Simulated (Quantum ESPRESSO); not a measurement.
# CaO (Fm-3m): phonons against volume, part 2 of 9

Wanted: mode Grüneisen parameters of CaO and a free-energy fit over volumes.

Experimental results on record:
- heat capacity C_P per formula unit 42.2 J/mol/K and bulk modulus 113 GPa near room temperature (given in “High-Throughput Prediction of Finite-Temperature Properties using the Quasi-Harmonic Approximation”, 2016, arXiv:1603.06924)

Quantum ESPRESSO 7.5; DFT PBE+D3(BJ), scalar-relativistic, plane waves, GBRV ultrasoft pseudopotentials.

So far. Step 2 (Probe on a coarse mesh): The start is under -2.0 GPa at this level and looks like an insulator or semiconductor on this mesh.

## Step 3: Relaxation

The vibrations must be taken about the equilibrium of this functional, not about the starting cell, so the structure is relaxed.

The input, relax.in:

```
&control
   calculation = 'vc-relax'
   prefix = 'x'
   outdir = './tmp'
   pseudo_dir = './pseudo'
   tprnfor = .true.
   tstress = .true.
   forc_conv_thr = 2.0d-05
   etot_conv_thr = 1.0d-07
   nstep = 40
/
&system
   ibrav = 0
   nat = 2
   ntyp = 2
   ecutwfc = 45.0
   ecutrho = 270.0
   occupations = 'fixed'
   nbnd = 10
   vdw_corr = 'grimme-d3'
   dftd3_version = 4
   dftd3_threebody = .false.
/
&electrons
   conv_thr = 1.0d-11
   mixing_beta = 0.7
   electron_maxstep = 100
/
&ions
/
&cell
   press_conv_thr = 0.1
/
ATOMIC_SPECIES
 Ca     40.0780  Ca.upf
 O      15.9990  O.upf
CELL_PARAMETERS angstrom
     0.000000000    2.406500000    2.406500000
     2.406500000    0.000000000    2.406500000
     2.406500000    2.406500000    0.000000000
ATOMIC_POSITIONS crystal
 Ca     0.000000000   0.000000000   0.000000000
 O      0.500000000   0.500000000   0.500000000
K_POINTS automatic
 8 8 8 0 0 0
```

Command:

```console
OMP_NUM_THREADS=1 mpirun -n 8 pw.x -nk 8 -in relax.in > relax.out
```

The log of the run:

```text
[banner, memory and clock lines left out]
Program PWSCF v.7.5

     Message from routine setup:
     using ibrav=0 with symmetry is DISCOURAGED, use correct ibrav instead

     G-vector sticks info

     bravais-lattice index     =            0
     lattice parameter (alat)  =       6.4313  a.u.
     unit-cell volume          =     188.0980 (a.u.)^3
     number of atoms/cell      =            2
     number of atomic types    =            2
     number of electrons       =        16.00
     number of Kohn-Sham states=           10
     kinetic-energy cutoff     =      45.0000  Ry
     charge density cutoff     =     270.0000  Ry
     scf convergence threshold =      1.0E-11
     mixing beta               =       0.7000
     number of iterations used =            8  plain     mixing
     energy convergence thresh.=      1.0E-07
     force convergence thresh. =      2.0E-05
     press convergence thresh. =      1.0E-01
     Exchange-correlation= SLA  PW   PBE  PBE
                           (   1   4   3   4   0   0   0)
     nstep                     =           40

     celldm(1)=   6.431314  celldm(2)=   0.000000  celldm(3)=   0.000000
     celldm(4)=   0.000000  celldm(5)=   0.000000  celldm(6)=   0.000000

     crystal axes: (cart. coord. in units of alat)
               a(1) = (   0.000000   0.707107   0.707107 )
               a(2) = (   0.707107   0.000000   0.707107 )
               a(3) = (   0.707107   0.707107   0.000000 )

     reciprocal axes: (cart. coord. in units 2 pi/alat)
               b(1) = ( -0.707107  0.707107  0.707107 )
               b(2) = (  0.707107 -0.707107  0.707107 )
               b(3) = (  0.707107  0.707107 -0.707107 )

     PseudoPot. # 1 for Ca read from file:
     ./pseudo/Ca.upf
     Pseudo is Ultrasoft + core correction, Zval = 10.0
     Using radial grid of  845 points,  6 beta functions with:
                l(1) =   0
                l(2) =   0
                l(3) =   1
                l(4) =   1
                l(5) =   2
                l(6) =   2
     Q(r) pseudized with  8 coefficients,  rinner =    1.500   1.500   1.500
                                                       1.500   1.500

     PseudoPot. # 2 for O  read from file:
     ./pseudo/O.upf
     Pseudo is Ultrasoft + core correction, Zval =  6.0
     Using radial grid of  737 points,  5 beta functions with:
                l(1) =   0
                l(2) =   0
                l(3) =   1
                l(4) =   1
                l(5) =   2
     Q(r) pseudized with  8 coefficients,  rinner =    0.900   0.900   0.900
                                                       0.900   0.900

     atomic species   valence    mass     pseudopotential
     Ca               10.00    40.07800     Ca( 1.00)
     O                 6.00    15.99900     O ( 1.00)

     48 Sym. Ops., with inversion, found

   Cartesian axes

     site n.     atom                  positions (alat units)
         1        Ca     tau(   1) = (   0.0000000   0.0000000   0.0000000  )
         2        O      tau(   2) = (   0.7071068   0.7071068   0.7071068  )

     DFT-D3 Dispersion Correction (no 3-body):
       Reference C6 values for interpolation:

         atom   Coordination number   C6
         O          0.000            31.01
         O          0.993            25.63
         O          1.989            20.74
         Ca         0.000          4705.37
         Ca         0.983          3050.38
         Ca         1.935           686.67

       Values used:

         atom   Coordination number  R0_AB[au]  C6      C8
         Ca        18.200            3.877    686.67 103151.01
         O          5.860            2.345     20.74    418.58

         Molecular C6 ( Ry / a.u.^6 ) =       912.38

     number of k points=    29
                       cart. coord. in units 2pi/alat
        k(    1) = (   0.0000000   0.0000000   0.0000000), wk =   0.0039062
        k(    2) = (   0.0883883   0.0883883  -0.0883883), wk =   0.0312500
        k(    3) = (   0.1767767   0.1767767  -0.1767767), wk =   0.0312500
        k(    4) = (   0.2651650   0.2651650  -0.2651650), wk =   0.0312500
        k(    5) = (  -0.3535534  -0.3535534   0.3535534), wk =   0.0156250
        k(    6) = (   0.1767767   0.0000000   0.0000000), wk =   0.0234375
        k(    7) = (   0.2651650   0.0883883  -0.0883883), wk =   0.0937500
        k(    8) = (   0.3535534   0.1767767  -0.1767767), wk =   0.0937500
        k(    9) = (  -0.2651650  -0.4419417   0.4419417), wk =   0.0937500
        k(   10) = (  -0.1767767  -0.3535534   0.3535534), wk =   0.0937500
        k(   11) = (  -0.0883883  -0.2651650   0.2651650), wk =   0.0937500
        k(   12) = (   0.0000000  -0.1767767   0.1767767), wk =   0.0468750
        k(   13) = (   0.3535534   0.0000000   0.0000000), wk =   0.0234375
        k(   14) = (   0.4419417   0.0883883  -0.0883883), wk =   0.0937500
        k(   15) = (  -0.1767767  -0.5303301   0.5303301), wk =   0.0937500
        k(   16) = (  -0.0883883  -0.4419417   0.4419417), wk =   0.0937500
[...]
Dense  grid:    14163 G-vectors     FFT dimensions: (  36,  36,  36)

     Smooth grid:     7727 G-vectors     FFT dimensions: (  27,  27,  27)

     Check: negative core charge=   -0.000003

     Initial potential from superposition of free atoms

     starting charge      15.9945, renormalised to      16.0000
     Starting wfcs are   14 randomized atomic wfcs

     per-process dynamical memory:    26.5 Mb

     Self-consistent Calculation

     iteration #  1     ecut=    45.00 Ry     beta= 0.70
     Davidson diagonalization with overlap
     ethr =  1.00E-02,  avg # of iterations =  2.0

     total energy              =    -107.30092693 Ry
     estimated scf accuracy    <       0.49777140 Ry

     iteration #  2     ecut=    45.00 Ry     beta= 0.70
     Davidson diagonalization with overlap
     ethr =  3.11E-03,  avg # of iterations =  3.9

     total energy              =    -107.26937948 Ry
     estimated scf accuracy    <       1.46994943 Ry

     iteration #  3     ecut=    45.00 Ry     beta= 0.70
     Davidson diagonalization with overlap
     ethr =  3.11E-03,  avg # of iterations =  3.0

     total energy              =    -107.55228643 Ry
     estimated scf accuracy    <       0.00927929 Ry

     iteration #  4     ecut=    45.00 Ry     beta= 0.70
     Davidson diagonalization with overlap
     ethr =  5.80E-05,  avg # of iterations =  2.8

     total energy              =    -107.55293409 Ry
     estimated scf accuracy    <       0.00310387 Ry

     iteration #  5     ecut=    45.00 Ry     beta= 0.70
     Davidson diagonalization with overlap
[...]
1        Ca     tau(   1) = (  -0.0000000   0.0000000   0.0000000  )
         2        O      tau(   2) = (   0.7027464   0.7027464   0.7027464  )

     DFT-D3 Dispersion Correction (no 3-body):
       Reference C6 values for interpolation:

         atom   Coordination number   C6
         O          0.000            31.01
         O          0.993            25.63
         O          1.989            20.74
         Ca         0.000          4705.37
         Ca         0.983          3050.38
         Ca         1.935           686.67

       Values used:

         atom   Coordination number  R0_AB[au]  C6      C8
         Ca        18.335            3.877    686.67 103151.01
         O          5.890            2.345     20.74    418.58

         Molecular C6 ( Ry / a.u.^6 ) =       912.38

     number of k points=    29
                       cart. coord. in units 2pi/alat
[...]
k(   22) = (   0.3557471   0.1778736   0.0000000), wk =   0.0937500
        k(   23) = (  -0.2668103  -0.4446839   0.6225574), wk =   0.1875000
        k(   24) = (  -0.1778736  -0.3557471   0.5336207), wk =   0.0937500
        k(   25) = (  -0.1778736  -0.5336207   0.7114942), wk =   0.0937500
        k(   26) = (  -0.0889368  -0.4446839   0.6225574), wk =   0.1875000
        k(   27) = (   0.0000000  -0.3557471   0.5336207), wk =   0.0937500
        k(   28) = (  -0.7114942   0.1778736  -0.0000000), wk =   0.0468750
        k(   29) = (  -0.7114942   0.3557471   0.0000000), wk =   0.0234375

     Dense  grid:    13803 G-vectors     FFT dimensions: (  36,  36,  36)

     Smooth grid:     7631 G-vectors     FFT dimensions: (  27,  27,  27)

     Check: negative core charge=   -0.000003

     Initial potential from superposition of free atoms

     starting charge      15.9945, renormalised to      16.0000
     Starting wfcs are   14 randomized atomic wfcs

     per-process dynamical memory:    32.3 Mb

     Self-consistent Calculation

[...]
total energy              =    -107.55377548 Ry
[...]
iteration # 10     ecut=    45.00 Ry     beta= 0.70
     Davidson diagonalization with overlap
     ethr =  3.58E-10,  avg # of iterations =  2.8

     total energy              =    -107.55377550 Ry
     estimated scf accuracy    <          1.8E-11 Ry

     iteration # 11     ecut=    45.00 Ry     beta= 0.70
     Davidson diagonalization with overlap
     ethr =  1.11E-13,  avg # of iterations =  5.1

     total energy              =    -107.55377550 Ry
     estimated scf accuracy    <          1.1E-10 Ry

     iteration # 12     ecut=    45.00 Ry     beta= 0.70
     Davidson diagonalization with overlap
     ethr =  1.11E-13,  avg # of iterations =  2.3

     total energy              =    -107.55377550 Ry
     estimated scf accuracy    <          2.4E-10 Ry

     iteration # 13     ecut=    45.00 Ry     beta= 0.70
     Davidson diagonalization with overlap
     ethr =  1.11E-13,  avg # of iterations =  4.2

     total energy              =    -107.55377550 Ry
     estimated scf accuracy    <          2.2E-12 Ry

     iteration # 14     ecut=    45.00 Ry     beta= 0.70
     Davidson diagonalization with overlap
     ethr =  1.00E-13,  avg # of iterations =  1.0

     total energy              =    -107.55377550 Ry
     estimated scf accuracy    <          1.2E-12 Ry

     iteration # 15     ecut=    45.00 Ry     beta= 0.70
     Davidson diagonalization with overlap
     ethr =  1.00E-13,  avg # of iterations =  1.0

     total energy              =    -107.55377550 Ry
     estimated scf accuracy    <          4.6E-13 Ry

     iteration # 16     ecut=    45.00 Ry     beta= 0.70
     Davidson diagonalization with overlap
     ethr =  1.00E-13,  avg # of iterations =  1.0

     total energy              =    -107.55377550 Ry
     estimated scf accuracy    <          1.3E-13 Ry

     iteration # 17     ecut=    45.00 Ry     beta= 0.70
     Davidson diagonalization with overlap
     ethr =  1.00E-13,  avg # of iterations =  1.0

     End of self-consistent calculation

          k = 0.0000 0.0000 0.0000 (   941 PWs)   bands (ev):

[...]
k = 0.0889 0.0889-0.0889 (   932 PWs)   bands (ev):

[...]
k = 0.1779 0.1779-0.1779 (   935 PWs)   bands (ev):

[...]
k = 0.2668 0.2668-0.2668 (   941 PWs)   bands (ev):

[...]
k = 0.1779 0.0000-0.0000 (   937 PWs)   bands (ev):

[...]
k = 0.2668 0.0889-0.0889 (   939 PWs)   bands (ev):

[...]
k = 0.3557 0.1779-0.1779 (   931 PWs)   bands (ev):

[...]
k = 0.0000-0.1779 0.1779 (   941 PWs)   bands (ev):

[...]
k = 0.3557 0.0000-0.0000 (   950 PWs)   bands (ev):

[...]
k = 0.4447 0.0889-0.0889 (   942 PWs)   bands (ev):

[...]
k =-0.0889-0.4447 0.4447 (   945 PWs)   bands (ev):

[...]
k = 0.0000-0.3557 0.3557 (   931 PWs)   bands (ev):

[...]
k = 0.5336-0.0000 0.0000 (   950 PWs)   bands (ev):

[...]
k =-0.0889-0.6226 0.6226 (   953 PWs)   bands (ev):

[...]
k =-0.0000-0.5336 0.5336 (   955 PWs)   bands (ev):

[...]
k =-0.7115-0.0000 0.0000 (   950 PWs)   bands (ev):

[...]
k = 0.3557 0.1779 0.0000 (   942 PWs)   bands (ev):

   -29.5585 -11.0999 -10.5593 -10.4583  -6.8163   6.1123   7.1547   7.4270
    13.3610  15.1858

          k =-0.2668-0.4447 0.6226 (   939 PWs)   bands (ev):

   -29.5277 -11.2599 -10.6267 -10.4969  -6.6683   5.9313   6.8613   7.0972
    13.8735  15.5378

          k =-0.1779-0.3557 0.5336 (   948 PWs)   bands (ev):

   -29.5149 -11.3246 -10.6423 -10.5234  -6.6117   5.8797   6.8081   6.8755
    14.7627  14.8426

          k =-0.1779-0.5336 0.7115 (   944 PWs)   bands (ev):

   -29.5160 -11.0957 -10.6515 -10.6012  -6.9562   6.3109   7.1271   7.3076
    12.6938  15.8943

          k =-0.0889-0.4447 0.6226 (   938 PWs)   bands (ev):

   -29.5031 -11.0666 -10.7799 -10.6279  -6.8808   6.4480   6.8297   7.0637
    13.5041  15.3932

          k = 0.0000-0.3557 0.5336 (   938 PWs)   bands (ev):

   -29.5080 -11.1390 -10.7832 -10.5681  -6.7603   6.1915   6.8899   6.9271
    14.4540  14.6742

          k =-0.7115 0.1779-0.0000 (   952 PWs)   bands (ev):

   -29.4986 -10.9661 -10.7425 -10.6896  -7.1167   6.6931   7.0861   7.2842
    12.4474  16.3396

          k =-0.7115 0.3557 0.0000 (   932 PWs)   bands (ev):

   -29.4980 -10.8440 -10.8290 -10.8290  -6.9145   6.6433   6.8872   6.8872
    14.3163  14.3163

     highest occupied, lowest unoccupied level (ev):     7.9432   11.6010

!    total energy              =    -107.55377550 Ry
     estimated scf accuracy    <          4.2E-14 Ry

     The total energy is the sum of the following terms:
     one-electron contribution =     -25.38505990 Ry
     hartree contribution      =      20.73910876 Ry
     xc contribution           =     -19.41823227 Ry
     ewald contribution        =     -83.44898273 Ry
     DFT-D3 Dispersion         =      -0.04060936 Ry

     convergence has been achieved in  17 iterations

     Forces acting on atoms (cartesian axes, Ry/au):

     atom    1 type  1   force =     0.00000000    0.00000000    0.00000000
     atom    2 type  2   force =     0.00000000   -0.00000000    0.00000000

     Total force =     0.000000     Total SCF correction =     0.000000

     Computing stress (Cartesian axis) and pressure

          total   stress  (Ry/bohr**3)                   (kbar)     P=        0.13
   0.00000087   0.00000000   0.00000000            0.13        0.00        0.00
   0.00000000   0.00000087   0.00000000            0.00        0.13        0.00
  -0.00000000   0.00000000   0.00000087           -0.00        0.00        0.13

     XML data file, charge density, pseudopotentials, collected wavefunctions
```

Run time: 8.1 s. Hardware: 8 MPI ranks of Arm Neoverse V1, shared host; 64 s of CPU time.

Step by step:

| step | energy less that of the first step (eV) | largest force (eV/Å) | volume (Å³) |
| --- | --- | --- | --- |
| 1 | 0.0000 | 0.0000 | 27.87 |
| 2 | -0.0026 | 0.0000 | 27.59 |
| 3 | -0.0033 | 0.0000 | 27.35 |
| 4 | -0.0033 | 0.0000 | 27.36 |
| 5 | -0.0030 | 0.0000 | 27.36 |

| conventional cell, symmetrised | before | after | change |
| --- | --- | --- | --- |
| a (Å) | 4.813 | 4.783 | -0.6 % |
| b (Å) | 4.813 | 4.783 | -0.6 % |
| c (Å) | 4.813 | 4.783 | -0.6 % |
| volume (Å³/atom) | 13.94 | 13.68 | -1.8 % |

Final coordinates:

```cif
data_structure
_symmetry_space_group_name_H-M 'P 1'
_symmetry_Int_Tables_number 1
_cell_length_a 3.3823
_cell_length_b 3.3823
_cell_length_c 3.3823
_cell_angle_alpha 60.000
_cell_angle_beta 60.000
_cell_angle_gamma 60.000
_cell_volume 27.36
loop_
_atom_site_label
_atom_site_type_symbol
_atom_site_fract_x
_atom_site_fract_y
_atom_site_fract_z
_atom_site_occupancy
Ca1 Ca 0.00000 0.00000 0.00000 1
O2 O 0.50000 0.50000 0.50000 1
```

Numbers from this step:

```
volume per atom   : 13.68 Å³
pressure          : 0.01300 GPa
gap on the k-mesh : 3.658 eV
```

After the last step pw.x solved the final cell once more on a basis chosen for it, which moves the energy without moving the atoms.

(Part 2 of 9 ends here.)

[Logs are printed without paths, hosts, clocks, repeated set-up lines and the standing remarks that a program may print on its own settings, such as how far it seeks lower states.]

[Hosts, paths, dates, database ids (printed as entryN), source tags and the programs' standing remarks are cut or masked in the printed files.]

[A step with changed settings may run another functional than the one named; its input shows which.]

[Of the runs on displaced cells, only some may be shown.]
